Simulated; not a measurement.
## LiVSi2O6: paramagnetic NMR shifts

Wanted: contact shifts and dipolar anisotropies of 7Li, 29Si and 17O in paramagnetic LiVSi2O6 at 298 K.

Main program and level: unnamed code; DFT, PBEsol+U, plane-wave PAW, default files (PAW set soft_2), collinear spin, scalar-relativistic.

### Step 1. The starting structure

Symmetry: C2/c, No. 15, monoclinic system. The conventional cell has a = 9.630 Å, b = 8.585 Å, c = 5.308 Å, α = 90.00°, β = 109.72°, γ = 90.00°. Nearest to V lie 6 O at 1.92 to 2.07 Å. Nearest to Si lie 4 O at 1.60 to 1.64 Å. Nearest to O lie 2 Si at 1.63 to 1.64 Å and 1 Li at 2.47 Å. Nearest to O lie 1 Si at 1.60 Å and 1 V at 1.92 Å and 1 Li at 2.16 Å. Nearest to O lie 1 Si at 1.64 Å and 1 Li at 2.03 Å and 2 V at 2.07 Å. Li has 6 O at 2.03 to 2.47 Å nearest. Farther neighbours and most contacts between anions are not listed.

The cell is an entry of the Crystallography Open Database; it need not be the form that is stable at ambient conditions. The atoms were relaxed beforehand at this level of theory at fixed cell, with all moments parallel.

### Step 2. Saturated spin state

The hyperfine field is read from the state with all V moments parallel, which stands for the saturated paramagnet. A Hubbard U holds the open shell closer to the ion than the plain functional does, which changes how much spin reaches the ligands.

Input file input.yaml:

```yaml
crystal:
  lattice:
    - [4.81495, -4.2925, 0.0]
    - [4.81495, 4.2925, 0.0]
    - [-1.7905958711, 0.0, 4.9965433768]
  atoms:
    - { symbol: V, position: [0.9060599261, 0.0939400739, 0.25], spin: 2.0 }
    - { symbol: V, position: [0.0939400739, 0.9060599261, 0.75], spin: 2.0 }
    - { symbol: Si, position: [0.795016374, 0.6121792479, 0.2290614359] }
    - { symbol: Si, position: [0.3878207521, 0.204983626, 0.2709385641] }
    - { symbol: Si, position: [0.204983626, 0.3878207521, 0.7709385641] }
    - { symbol: Si, position: [0.6121792479, 0.795016374, 0.7290614359] }
    - { symbol: O, position: [0.6452861957, 0.6414441588, 0.9400342535] }
    - { symbol: O, position: [0.3585558412, 0.3547138043, 0.5599657465] }
    - { symbol: O, position: [0.3547138043, 0.3585558412, 0.0599657465] }
    - { symbol: O, position: [0.6414441588, 0.6452861957, 0.4400342535] }
    - { symbol: O, position: [0.8920563537, 0.3693563244, 0.1681073588] }
    - { symbol: O, position: [0.6306436756, 0.1079436463, 0.3318926412] }
    - { symbol: O, position: [0.1079436463, 0.6306436756, 0.8318926412] }
    - { symbol: O, position: [0.3693563244, 0.8920563537, 0.6681073588] }
    - { symbol: O, position: [0.2027835657, 0.028122028, 0.1568515499] }
    - { symbol: O, position: [0.971877972, 0.7972164343, 0.3431484501] }
    - { symbol: O, position: [0.7972164343, 0.971877972, 0.8431484501] }
    - { symbol: O, position: [0.028122028, 0.2027835657, 0.6568515499] }
    - { symbol: Li, position: [0.2622633039, 0.7377366961, 0.25] }
    - { symbol: Li, position: [0.7377366961, 0.2622633039, 0.75] }
magnetization:
  spin_polarized: true
kpoints:
  mp_grid: { grid: [4, 4, 4] }
scf:
  lower_state_search: "off"
  occupations: { method: fermi_dirac, width: 0.02 }
hamiltonian:
  xc: pbesol
  hubbard: [{ species: V, l: d, u_eff: 3.25 }]
output:
  efg:
    contact_densities: true
    quadrupole_moments_barn: { V: -0.052, O: -0.02558, Li: -0.0401 }
  forces: false
  write_density: true
  write_potential: true
  elf: true
  volumetric_format: npy
```

Command:

```console
$ dft run input.yaml --threads 4 --pin off --max-ram 16384MiB --backend cpu --events-out ev --progress --plain --runs-dir out
```

Numbers of over 12 decimals in the logs are rounded to 6 here.

The program printed:

```text
[a pick of lines, long numbers rounded; other set-up, energy and force rows are left out]
Functional definition: PBEsol
Crystal: 20 atoms, lattice volume = 206.539 Å³
Basis set: ecut = 420 eV, 4031 PW (Γ)
Symmetry: 4 space group operations
Magnetic group: BNS 15.85 (UNI 92), of the structure as read, at distance tolerance 5.9e-5 Å
k-points: 24 of 64
Functional: x = pbesol(κ = 0.804, μ = 0.123457), c = pbesol(β = 0.046)
SCF iter   1: F=—  HF=-15420.246941 eV  |F-HF|=—  |Δ(HF+E_count)|=         —  Δρ=1.07e-1 (↑1.07e-1 ↓5.46e-2)  dr2=9.45e1  dr2_m=2.12e0  M=5.095 μB ∫|m|=6.621 μB  β_m=1.00  ethr=3.10e-3  ⟨swp⟩=6.2  Hψ=16189  notcnv=0  defer=103
preconditioner: auto → Kerker (q_TF=auto, 2.492 Å⁻¹)  [metal: Δε(μ)=0.004 eV  Ē_g=14.016 eV  σ=0.020 eV  W_gap=0.05  n_scr=52 (ndim 8)  ℏωp=25.8 eV  f_vac=0.000  D(μ)=12.35/eV (n_scr^D=124)]
SCF iter   2: F=—  HF=-15412.657441 eV  |F-HF|=—  |Δ(HF+E_count)|=    7.59e0  Δρ=4.36e-2 (↑4.36e-2 ↓3.84e-2)  dr2=1.58e1  dr2_m=6.78e-1  M=4.000 μB ∫|m|=5.177 μB  β_m=0.30  ethr=3.10e-3  ⟨swp⟩=3.0  Hψ=7978  notcnv=0  defer=767
preconditioner: auto → Resta (q_TF=auto, 2.492 Å⁻¹)  ε∞=4.1  [insulator: Δε(μ)=0.116 eV  Ē_g=14.643 eV  σ=0.020 eV  W_gap=0.89  n_scr=52 (ndim 8)  ℏωp=25.8 eV  f_vac=0.000  D(μ)=1.22/eV (n_scr^D=4)  ε∞_Penn≈4.1]
SCF iter   3: F=—  HF=-15410.680958 eV  |F-HF|=—  |Δ(HF+E_count)|=    1.98e0  Δρ=2.73e-2 (↑2.73e-2 ↓2.36e-2)  dr2=6.38e0  dr2_m=4.03e-1  M=4.000 μB ∫|m|=5.037 μB  β_m=0.30  ethr=3.10e-3  ⟨swp⟩=2.0  Hψ=6199  notcnv=0  defer=765
SCF iter   4: F=—  HF=-15409.962373 eV  |F-HF|=—  |Δ(HF+E_count)|=   7.19e-1  Δρ=1.84e-2 (↑1.84e-2 ↓1.65e-2)  dr2=1.44e0  dr2_m=2.83e-1  M=4.000 μB ∫|m|=4.796 μB  β_m=0.30  ethr=3.10e-3  ⟨swp⟩=2.4  Hψ=6281  notcnv=0  defer=786
SCF iter   5: F=—  HF=-15410.079389 eV  |F-HF|=—  |Δ(HF+E_count)|=   1.17e-1  Δρ=1.42e-2 (↑1.42e-2 ↓8.44e-3)  dr2=2.17e-1  dr2_m=2.07e-1  M=4.000 μB ∫|m|=4.574 μB  β_m=0.30  ethr=1.20e-3  ⟨swp⟩=3.2  Hψ=6065  notcnv=0  defer=775
SCF iter   6: F=—  HF=-15410.301864 eV  |F-HF|=—  |Δ(HF+E_count)|=   2.22e-1  Δρ=1.00e-2 (↑1.00e-2 ↓6.77e-3)  dr2=1.13e-1  dr2_m=1.14e-1  M=4.000 μB ∫|m|=4.507 μB  β_m=0.30  ethr=1.81e-4  ⟨swp⟩=2.0  Hψ=4331  notcnv=0  defer=793
SCF iter   7: F=—  HF=-15410.410992 eV  |F-HF|=—  |Δ(HF+E_count)|=   1.09e-1  Δρ=6.21e-3 (↑4.72e-3 ↓6.21e-3)  dr2=9.54e-3  dr2_m=5.42e-2  M=4.000 μB ∫|m|=4.478 μB  β_m=1.00  ethr=9.41e-5  ⟨swp⟩=3.1  Hψ=7076  notcnv=0  defer=793
SCF iter   8: F=—  HF=-15410.487093 eV  |F-HF|=—  |Δ(HF+E_count)|=   7.61e-2  Δρ=1.36e-3 (↑1.36e-3 ↓7.01e-4)  dr2=3.45e-3  dr2_m=1.60e-3  M=4.000 μB ∫|m|=4.397 μB  β_m=0.30  ethr=7.95e-6  ⟨swp⟩=2.5  Hψ=6333  notcnv=0  defer=793
SCF iter   9: F=—  HF=-15410.520191 eV  |F-HF|=—  |Δ(HF+E_count)|=   3.31e-2  Δρ=1.24e-3 (↑1.24e-3 ↓6.89e-4)  dr2=1.82e-3  dr2_m=1.57e-3  M=4.000 μB ∫|m|=4.369 μB  β_m=0.30  ethr=2.88e-6  ⟨swp⟩=2.0  Hψ=4240  notcnv=0  defer=793
SCF iter  10: F=—  HF=-15410.537821 eV  |F-HF|=—  |Δ(HF+E_count)|=   1.76e-2  Δρ=1.07e-3 (↑1.07e-3 ↓7.02e-4)  dr2=1.09e-3  dr2_m=1.35e-3  M=4.000 μB ∫|m|=4.348 μB  β_m=0.65  ethr=1.52e-6  ⟨swp⟩=2.1  Hψ=4733  notcnv=0  defer=793
[...]
SCF iter  13: F=—  HF=-15410.560008 eV  |F-HF|=—  |Δ(HF+E_count)|=   1.83e-4  Δρ=2.23e-4 (↑2.23e-4 ↓3.89e-5)  dr2=3.83e-5  dr2_m=2.37e-5  M=4.000 μB ∫|m|=4.269 μB  β_m=0.93  ethr=2.50e-7  ⟨swp⟩=2.0  Hψ=6180  notcnv=0  defer=793
SCF iter  14: F=—  HF=-15410.560257 eV  |F-HF|=—  |Δ(HF+E_count)|=   2.48e-4  Δρ=2.00e-4 (↑2.00e-4 ↓3.63e-5)  dr2=2.87e-5  dr2_m=1.95e-5  M=4.000 μB ∫|m|=4.268 μB  β_m=0.97  ethr=3.19e-8  ⟨swp⟩=2.0  Hψ=6488  notcnv=0  defer=793
SCF iter  15: F=—  HF=-15410.560638 eV  |F-HF|=—  |Δ(HF+E_count)|=   3.81e-4  Δρ=1.79e-4 (↑1.79e-4 ↓7.23e-5)  dr2=4.44e-5  dr2_m=1.37e-5  M=4.000 μB ∫|m|=4.268 μB  β_m=0.23  ethr=2.39e-8  ⟨swp⟩=2.0  Hψ=6051  notcnv=0  defer=793
SCF iter  16: F=—  HF=-15410.560983 eV  |F-HF|=—  |Δ(HF+E_count)|=   3.46e-4  Δρ=1.34e-4 (↑1.34e-4 ↓1.56e-5)  dr2=9.21e-6  dr2_m=8.83e-6  M=4.000 μB ∫|m|=4.270 μB  β_m=0.22  ethr=2.39e-8  ⟨swp⟩=2.0  Hψ=6057  notcnv=0  defer=793
SCF iter  17: F=—  HF=-15410.561298 eV  |F-HF|=—  |Δ(HF+E_count)|=   3.15e-4  Δρ=1.05e-4 (↑1.05e-4 ↓2.92e-5)  dr2=9.17e-6  dr2_m=5.07e-6  M=4.000 μB ∫|m|=4.270 μB  β_m=0.85  ethr=7.67e-9  ⟨swp⟩=2.9  Hψ=6243  notcnv=0  defer=793
SCF iter  18: F=—  HF=-15410.561666 eV  |F-HF|=—  |Δ(HF+E_count)|=   3.68e-4  Δρ=9.78e-5 (↑9.78e-5 ↓2.64e-5)  dr2=8.17e-6  dr2_m=4.56e-6  M=4.000 μB ∫|m|=4.270 μB  β_m=0.92  ethr=7.65e-9  ⟨swp⟩=3.0  Hψ=8310  notcnv=0  defer=793
SCF iter  19: F=—  HF=-15410.561685 eV  |F-HF|=—  |Δ(HF+E_count)|=   1.89e-5  Δρ=3.15e-5 (↑3.15e-5 ↓1.13e-5)  dr2=1.35e-6  dr2_m=4.32e-7  M=4.000 μB ∫|m|=4.271 μB  β_m=0.96  ethr=6.80e-9  ⟨swp⟩=2.2  Hψ=6088  notcnv=0  defer=793
SCF iter  20: F=—  HF=-15410.561699 eV  |F-HF|=—  |Δ(HF+E_count)|=   1.39e-5  Δρ=1.32e-5 (↑1.32e-5 ↓9.29e-6)  dr2=6.10e-7  dr2_m=4.44e-8  M=4.000 μB ∫|m|=4.271 μB  β_m=0.93  ethr=1.13e-9  ⟨swp⟩=2.9  Hψ=6445  notcnv=0  defer=793
SCF iter  21: F=—  HF=-15410.561699 eV  |F-HF|=—  |Δ(HF+E_count)|=   1.37e-7  Δρ=6.93e-6 (↑6.93e-6 ↓3.20e-6)  dr2=8.19e-8  dr2_m=1.80e-8  M=4.000 μB ∫|m|=4.271 μB  β_m=0.92  ethr=8.33e-11  ⟨swp⟩=10.1  Hψ=20349  notcnv=0
[...]
atom   2  V  V_zz =    -8.294603   η = 0.0880   by run symmetry: allowed   C_q = +10.4293 MHz
            electrostatic potential = -2688.093061 V   contact ρ = 65837.469514 e/Å³   contact ρ_s (e/Å³): all electrons -1.583000, valence +1.692560
  atom   3  Si V_zz =    -2.328509   η = 0.2339   by run symmetry: allowed
            electrostatic potential = -1358.074187 V   contact ρ = 12753.024010 e/Å³   contact ρ_s (e/Å³): all electrons +0.108553, valence +0.109356
  atom   4  Si V_zz =    -2.328509   η = 0.2339   by run symmetry: allowed
            electrostatic potential = -1358.074187 V   contact ρ = 12753.024010 e/Å³   contact ρ_s (e/Å³): all electrons +0.108553, valence +0.109356
  atom   5  Si V_zz =    -2.328509   η = 0.2339   by run symmetry: allowed
            electrostatic potential = -1358.074187 V   contact ρ = 12753.024010 e/Å³   contact ρ_s (e/Å³): all electrons +0.108553, valence +0.109356
  atom   6  Si V_zz =    -2.328509   η = 0.2339   by run symmetry: allowed
            electrostatic potential = -1358.074187 V   contact ρ = 12753.024010 e/Å³   contact ρ_s (e/Å³): all electrons +0.108553, valence +0.109356
  atom   7  O  V_zz =    +8.468666   η = 0.1664   by run symmetry: allowed   C_q = -5.2381 MHz
            electrostatic potential = -621.494492 V   contact ρ = 2140.446736 e/Å³   contact ρ_s (e/Å³): all electrons +0.005905, valence +0.004201
  atom   8  O  V_zz =    +8.468666   η = 0.1664   by run symmetry: allowed   C_q = -5.2381 MHz
            electrostatic potential = -621.494492 V   contact ρ = 2140.446736 e/Å³   contact ρ_s (e/Å³): all electrons +0.005905, valence +0.004201
  atom   9  O  V_zz =    +8.468666   η = 0.1664   by run symmetry: allowed   C_q = -5.2381 MHz
            electrostatic potential = -621.494492 V   contact ρ = 2140.446736 e/Å³   contact ρ_s (e/Å³): all electrons +0.005905, valence +0.004201
  atom  10  O  V_zz =    +8.468666   η = 0.1664   by run symmetry: allowed   C_q = -5.2381 MHz
            electrostatic potential = -621.494492 V   contact ρ = 2140.446736 e/Å³   contact ρ_s (e/Å³): all electrons +0.005905, valence +0.004201
  atom  11  O  V_zz =    +6.001963   η = 0.2369   by run symmetry: allowed   C_q = -3.7123 MHz
            electrostatic potential = -622.211078 V   contact ρ = 2141.655312 e/Å³   contact ρ_s (e/Å³): all electrons -0.135873, valence -0.141853
  atom  12  O  V_zz =    +6.001963   η = 0.2369   by run symmetry: allowed   C_q = -3.7123 MHz
            electrostatic potential = -622.211078 V   contact ρ = 2141.655312 e/Å³   contact ρ_s (e/Å³): all electrons -0.135873, valence -0.141853
  atom  13  O  V_zz =    +6.001963   η = 0.2369   by run symmetry: allowed   C_q = -3.7123 MHz
            electrostatic potential = -622.211078 V   contact ρ = 2141.655312 e/Å³   contact ρ_s (e/Å³): all electrons -0.135873, valence -0.141853
  atom  14  O  V_zz =    +6.001963   η = 0.2369   by run symmetry: allowed   C_q = -3.7123 MHz
            electrostatic potential = -622.211078 V   contact ρ = 2141.655312 e/Å³   contact ρ_s (e/Å³): all electrons -0.135873, valence -0.141853
  atom  15  O  V_zz =    +4.958177   η = 0.7913   by run symmetry: allowed   C_q = -3.0667 MHz
            electrostatic potential = -621.646411 V   contact ρ = 2141.401657 e/Å³   contact ρ_s (e/Å³): all electrons -0.141527, valence -0.145399
  atom  16  O  V_zz =    +4.958177   η = 0.7913   by run symmetry: allowed   C_q = -3.0667 MHz
            electrostatic potential = -621.646411 V   contact ρ = 2141.401657 e/Å³   contact ρ_s (e/Å³): all electrons -0.141527, valence -0.145399
  atom  17  O  V_zz =    +4.958177   η = 0.7913   by run symmetry: allowed   C_q = -3.0667 MHz
            electrostatic potential = -621.646411 V   contact ρ = 2141.401657 e/Å³   contact ρ_s (e/Å³): all electrons -0.141527, valence -0.145399
  atom  18  O  V_zz =    +4.958177   η = 0.7913   by run symmetry: allowed   C_q = -3.0667 MHz
            electrostatic potential = -621.646411 V   contact ρ = 2141.401657 e/Å³   contact ρ_s (e/Å³): all electrons -0.141527, valence -0.145399
  atom  19  Li V_zz =    -0.080946   η = 0.6633   by run symmetry: allowed   C_q = +0.0785 MHz
            electrostatic potential = -169.770072 V   contact ρ = 92.877550 e/Å³   contact ρ_s (e/Å³): all electrons +0.013818, valence +0.013597
  atom  20  Li V_zz =    -0.080946   η = 0.6633   by run symmetry: allowed   C_q = +0.0785 MHz
            electrostatic potential = -169.770072 V   contact ρ = 92.877550 e/Å³   contact ρ_s (e/Å³): all electrons +0.013818, valence +0.013597
--- Band table (eV; the first three rows and the last of 48) ---
  k-point 0 ↑: bands = ["-57.5034", "-57.4925", "-36.4902", "-36.4902", "-31.6185", "-31.5993", "-31.5964", "-31.5741", "-31.1919", "-31.1343", "-13.6470", "-13.2297", "-11.9666", "-11.9288", "-11.8120", "-11.7413", "-11.7253", "-11.2804", "-11.0631", "-10.9527", "-10.8496", "-10.7833", "-2.6140", "-2.5420", "-0.8366", "0.1440", "0.3303", "0.4970", "0.5085", "0.6912", "0.9223", "1.0274", "1.4078", "1.7184", "2.0180", [...]
  k-point 1 ↑: bands = ["-57.5018", "-57.4941", "-36.4902", "-36.4901", "-31.6186", "-31.6089", "-31.5864", "-31.5745", "-31.1834", "-31.1426", "-13.4762", "-13.1110", "-12.4080", "-12.3004", "-11.7306", "-11.5561", "-11.5248", "-11.3129", "-10.9924", "-10.9607", "-10.8781", "-10.8009", "-2.2578", "-2.1761", "-0.8431", "-0.4278", "0.1302", "0.4032", "0.5880", "0.7727", "1.0290", "1.1910", "1.4685", "1.6577", "1.9337" [...]
  k-point 2 ↑: bands = ["-57.4979", "-57.4979", "-36.4902", "-36.4902", "-31.6163", "-31.6163", "-31.5780", "-31.5780", "-31.1629", "-31.1629", "-13.0123", "-13.0123", "-12.7749", "-12.7749", "-11.5644", "-11.5644", "-11.4055", "-11.4055", "-10.9292", "-10.9292", "-10.8754", "-10.8754", "-1.4685", "-1.4685", "-1.2922", "-1.2922", "0.2996", "0.2996", "0.5586", "0.5586", "1.1975", "1.1975", "1.6392", "1.6392", "2.0784" [...]
  k-point 23 ↓: bands = ["-55.6144", "-55.6144", "-36.4881", "-36.4881", "-30.0432", "-30.0432", "-30.0012", "-30.0012", "-28.7453", "-28.7453", "-12.9148", "-12.9148", "-12.8055", "-12.8055", "-11.5504", "-11.5504", "-11.3701", "-11.3701", "-11.0650", "-11.0650", "-10.8346", "-10.8346", "-1.3217", "-1.3217", "-1.1649", "-1.1649", "0.6730", "0.6730", "0.7946", "0.7946", "1.5973", "1.5973", "1.7881", "1.7881", "1.9412 [...]
Occupation matrices written to <dir>
[key lines of the parts left out:]
SCF converged after 22 iterations
Magnetization: 4.0000 μB (62.0000 up, 58.0000 down)
Free energy (F): -15410.561699 eV
Fermi energy:    8.059504 eV
```

Elapsed: 18 s, on 4 threads of Intel Xeon 6975P-C (Granite Rapids), shared host; peak memory 1.3 GiB.

The cell holds 4.00 μB on 2 V, so S = 1.00. The contact field is B = (2μ₀/3) μB ρ_s, 7.769 T for 1 e/Å³, and A_iso = γB/(2πS) sums over all ions. The valence part leaves out the polarisation of the shells that the files keep in the core (H has none; for Li and Na most or all inner electrons count as valence):

| site | atom | atoms in cell | links to V | field (T) | valence part (T) | A_iso (MHz) |
| --- | --- | --- | --- | --- | --- | --- |
| Li | 19 | 2 | 3 V through links of 95 to 97° (6) | 0.107 | 0.106 | 1.78 |
| Si | 3 | 4 | 3 V through links of 121° (2) and 145° (1) | 0.843 | 0.850 | -7.14 |
| O(1) | 7 | 4 | no V within 3.2 Å | 0.0459 | 0.0326 | -0.265 |
| O(2) | 11 | 4 | bonded to 1 V at 1.92 Å | -1.06 | -1.10 | 6.10 |
| O(3) | 15 | 4 | bonded to 2 V at 2.07 Å | -1.10 | -1.13 | 6.35 |

Spin density in the ab plane of the conventional cell at fractional z = 0.250, with atoms of V and Si and Li within 0.2 Å of it.

Values in e/Å³, 13 rows by 16 columns, each cell a mean:
```
0.7 0.1 0.0 0.0 0.0 0.0 0.0 0.0 0.0 0.0 0.0 0.0 0.0 0.0 0.0 0.4
1.0 0.1 0.0 0.0 0.0 0.0 0.0 0.0 0.0 0.0 0.0 0.0 0.0 0.0 0.0 0.7
0.0 0.0 0.0 0.0 0.0 0.0 0.0 0.0 0.0 0.0 0.0 0.0 0.0 0.0 0.0 0.0
0.0 0.0 0.0 0.0 0.0 0.0 0.0 0.0 0.0 0.0 0.0 0.0 0.0 0.0 0.0 0.0
0.0 0.0 0.0 0.0 0.0 0.0 0.0 0.0 0.0 0.0 0.0 0.0 0.0 0.0 0.0 0.0
0.0 0.0 0.0 0.0 0.0 0.0 0.0 0.0 0.0 0.0 0.0 0.0 0.0 0.0 0.0 0.0
0.0 0.0 0.0 0.0 0.0 0.0 0.0 0.1 0.1 0.0 0.0 0.0 0.0 0.0 0.0 0.0
0.0 0.0 0.0 0.0 0.0 0.0 0.0 0.9 1.4 0.1 0.0 0.0 0.0 0.0 0.0 0.0
0.0 0.0 0.0 0.0 0.0 0.0 0.0 0.2 0.2 0.0 0.0 0.0 0.0 0.0 0.0 0.0
0.0 0.0 0.0 0.0 0.0 0.0 0.0 0.0 0.0 0.0 0.0 0.0 0.0 0.0 0.0 0.0
0.0 0.0 0.0 0.0 0.0 0.0 0.0 0.0 0.0 0.0 0.0 0.0 0.0 0.0 0.0 0.0
0.0 0.0 0.0 0.0 0.0 0.0 0.0 0.0 0.0 0.0 0.0 0.0 0.0 0.0 0.0 0.0
0.0 0.0 0.0 0.0 0.0 0.0 0.0 0.0 0.0 0.0 0.0 0.0 0.0 0.0 0.0 0.0
```
Columns run along a (9.6 Å), rows up along b (8.6 Å), edges of the conventional cell, whose origin can differ from the input's. Atoms in or near the plane, at fractional coordinates: V at (0.00, 0.91), V at (0.50, 0.41), Si at (0.30, 0.09), Si at (0.80, 0.59), Si at (0.20, 0.59), Si at (0.70, 0.09), Li at (0.00, 0.26), Li at (0.50, 0.76).

(Continued in part 2 of 2.)

[Logs are printed without paths, hosts, clocks, repeated set-up lines and the standing remarks that a program may print on its own settings, such as how far it seeks lower states.]

[Hosts, paths, dates, database ids (printed as entryN), source tags and the programs' standing remarks are cut or masked in the printed files.]
